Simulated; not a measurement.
# BaO: convergence and level of theory in optics, part 2 of 2

How far do the settings move the optical read-outs of BaO? The cell comes from an older database entry, whose edges can differ from later determinations, mostly by under a per cent.

DFT, PBE, plane-wave PAW, default files, scalar-relativistic, independent-particle optical response without local fields.

So far, electronic dielectric constant ε∞, mean over x, y and z (by symmetry where fewer were run): step 2 (spectrum) 4.40.

The database entry behind the starting cell differs from later determinations by our own check (about 0.7 % short), so it need not match the best structure at ambient conditions.

### Step 5. All-electron LAPW

The same functional with all electrons and no frozen core.

This step: DFT, PBE, all-electron LAPW, scalar-relativistic, independent-particle optical response without local fields.

Contents of input.yaml:

```yaml
crystal:
  lattice:
    - [0.0, 2.75, 2.75]
    - [2.75, 0.0, 2.75]
    - [2.75, 2.75, 0.0]
  atoms:
    - { symbol: Ba, position: [0.0, 0.0, 0.0] }
    - { symbol: O, position: [0.5, 0.5, 0.5] }
kpoints:
  mp_grid: { grid: [7, 7, 7] }
scf:
  occupations: { method: fixed }
hamiltonian:
  xc: pbe
  pseudopotentials: { kind: all_electron, lapw: {} }
output:
  optics:
    e_range: [0, 22]
    de: 0.05
    sigma: 0.1
    nscf_kmesh: { grid: [12, 12, 12] }
    bands: { spectra_wanted_up_to: 22 }
```

Run with:

```sh
> dft run input.yaml --threads 4 --pin off --max-ram 8192MiB --backend cpu --events-out ev --progress --plain --runs-dir out
```

Numbers of over 12 decimals in the logs are rounded to 6 here.

The program printed:

```text
[...]
Crystal: 2 atoms, lattice volume = 41.594 Å³
Basis set: ecut = 234.083117 eV, 331 PW (Γ), exchange–correlation at level 2
Bands: 21, of which v1, the nominal top of the filled ones, is band 17 counted from 1 (16 counted from 0)
[...]
k-points: 20 of 343
[...]
SCF 1 converged in 11 iterations: F = -223423.219915 eV  dr2 = 1.30e-12
[...]
SCF converged after 11 iterations
Free energy (F): -223423.219915 eV
[...]
Fermi energy:    11.629980 eV
[...]
(head of the table of spectra)
# eps_inf(xx yy zz) = 4.417318 4.417318 4.417318
# eps_inf_bands = summed_not_served
# eps_inf_summed_bands(xx yy zz) = 4.417318 4.417318 4.417318
# eps_inf_relative_error = 0.0047
# f_sum_n_eff(xx yy zz) = 23.599731 23.599731 23.599731 of n_electrons = 34.000000
# n_bands = 52
# n_bands_set_by = photon_energy
# valid_up_to_ev = 37.732416
# evaluated_top_ev = 277.050000
```

The job ended after 6 s (4 threads of Intel Xeon 6975P-C (Granite Rapids), shared host; peak memory 0.41 GiB).

Numbers from this step:

| Item | Value |
| --- | --- |
| electronic dielectric constant ε∞, mean over x, y and z (by symmetry where fewer were run) | 4.417 |
| centre of weight of the strongest loss peak in the window | 11.51 eV |
| least direct gap on the mesh | 1.968 eV |
| bands summed | 52 |
| spectra valid up to | 37.73 eV |
| electrons in the f-sum | 23.60 |

The sum runs over mesh points 0.16 Å⁻¹ apart with no interpolation, so peaks are partly noise of the mesh and static values carry its error.

The Im ε has structure finer than the step of the table below, so its rows give means over 0.5 eV, whole bins alone (the curve runs from 0 to 22 eV). Peaks (eV: height): base run 6.50: 5.70, 7.80: 7.73, 10.50: 2.88, 14.65: 3.54, 18.45: 3.44, 21.20: 3.35; all-electron LAPW 6.65: 6.37, 7.40: 6.35, 7.80: 9.57, 8.55: 5.66, 14.50: 3.59, 18.15: 3.62, 21.15: 3.27.

The runs together. Table of Im ε by photon energy; means over each step:

```
photon energy (eV)  base run  all-electron LAPW
               1.5         0                  0
               2.0    0.0269             0.0387
               2.5     0.618              0.593
               3.0     0.827              0.774
               3.5     0.873              0.940
               4.0     0.938              0.939
               4.5      1.41               1.46
               5.0      1.83               1.84
               5.5      2.42               2.26
               6.0      3.17               3.27
               6.5      5.16               5.25
               7.0      4.55               4.44
               7.5      6.00               5.69
               8.0      6.22               6.55
               8.5      4.66               4.75
               9.0      4.02               3.82
               9.5      2.56               2.67
              10.0      2.11               2.12
              10.5      2.64               2.65
              11.0      1.77               1.76
              11.5     0.990              0.989
              12.0     0.571              0.560
              12.5     0.142              0.126
              13.0     0.784              0.848
              13.5      2.26               2.20
              14.0      2.68               2.69
              14.5      3.18               3.16
              15.0      2.79               2.85
              15.5      2.56               2.52
              16.0      2.27               2.22
              16.5      2.79               2.81
              17.0      2.49               2.51
              17.5      2.38               2.41
              18.0      3.00               3.04
              18.5      3.28               3.25
              19.0      2.25               2.23
              19.5      1.97               2.01
              20.0      1.52               1.44
              20.5      1.76               1.80
              21.0      2.52               2.57
              21.5      2.14               2.10
```

ε∞ goes from 4.40 to 4.42, the least direct gap stays at 1.97 eV and the centre of weight of the strongest loss peak stays at 11.5 eV, at 1.8 times the base run's time. This run lacks the estimate for the higher bands; the summed bands alone gave 4.36 in the other. Part of this change is the error of a sum at mesh points without interpolation, not the method.

### Step 6. Runs side by side

Times are for 4 threads of Intel Xeon 6975P-C (Granite Rapids), shared host. The series side by side:

```
no.                                                 run  least direct gap on the mesh (eV)  electronic dielectric constant ε∞, mean over x, y and z (by symmetry where fewer were run)   time  memory (GiB)
  1                                            spectrum                              1.968                                                                                       4.401  3.4 s          0.78
  2  sum at the mesh points, 11×11×11 (k not converged)                              2.101                                                                                       4.401  1.6 s          0.37
  3                               norm-conserving files                              1.970                                                                                       4.416  8.5 s           1.0
  4                 all-electron LAPW (k not converged)                              1.968                                                                                       4.417    6 s          0.41
```

### Step 7. What came out

```yaml
electronic_dielectric_constant_eps_infinity_mean_over_x_y_and_z_by_symmetry_where_fewer_were_run_independent_particles: 4.40
absorption_onset_first_axis_alpha_over_1e4_cm_minus1_or_the_direct_gap_if_that_lies_higher: 2.24 eV
main_peak_of_im_epsilon_first_axis: 7.79 eV
centre_of_weight_of_the_strongest_loss_peak_in_the_window_first_axis: 11.5 eV
photocurrent_from_vertical_transitions_in_a_film_500_nm_thick_on_a_perfect_mirror_two_passes_am1p5g_no_front_reflection_all_carriers_collected: 10.2 mA/cm²
```

What this shows: ε∞ moves most in “all-electron LAPW, against the summed bands alone” (+1 %, partly through the sum over k). It changes by under 1 % in “norm-conserving files” and “sum at the mesh points, 11×11×11”. The absorption coefficient passes 10⁴ cm⁻¹ at 2.24 eV, inside the visible range. Across the runs of step 6 the least direct gap on the mesh runs from 1.97 eV (spectrum) to 2.10 eV (sum at the mesh points, 11×11×11 (k not converged)), while the wall time spans a factor of 5.2. Excitons and phonon-assisted transitions are missing, and so are local fields; PBE gaps are as a rule too small, which pulls the onset down and ε∞ up. In the base run ε includes the program's bounded estimate of what the bands above those summed add. Spin-orbit coupling is left out although heavy atoms are present.

[Logs are printed without paths, hosts, clocks, repeated set-up lines and the standing remarks that a program may print on its own settings, such as how far it seeks lower states.]

[Hosts, paths, dates, database ids (printed as entryN), source tags and the programs' standing remarks are cut or masked in the printed files.]
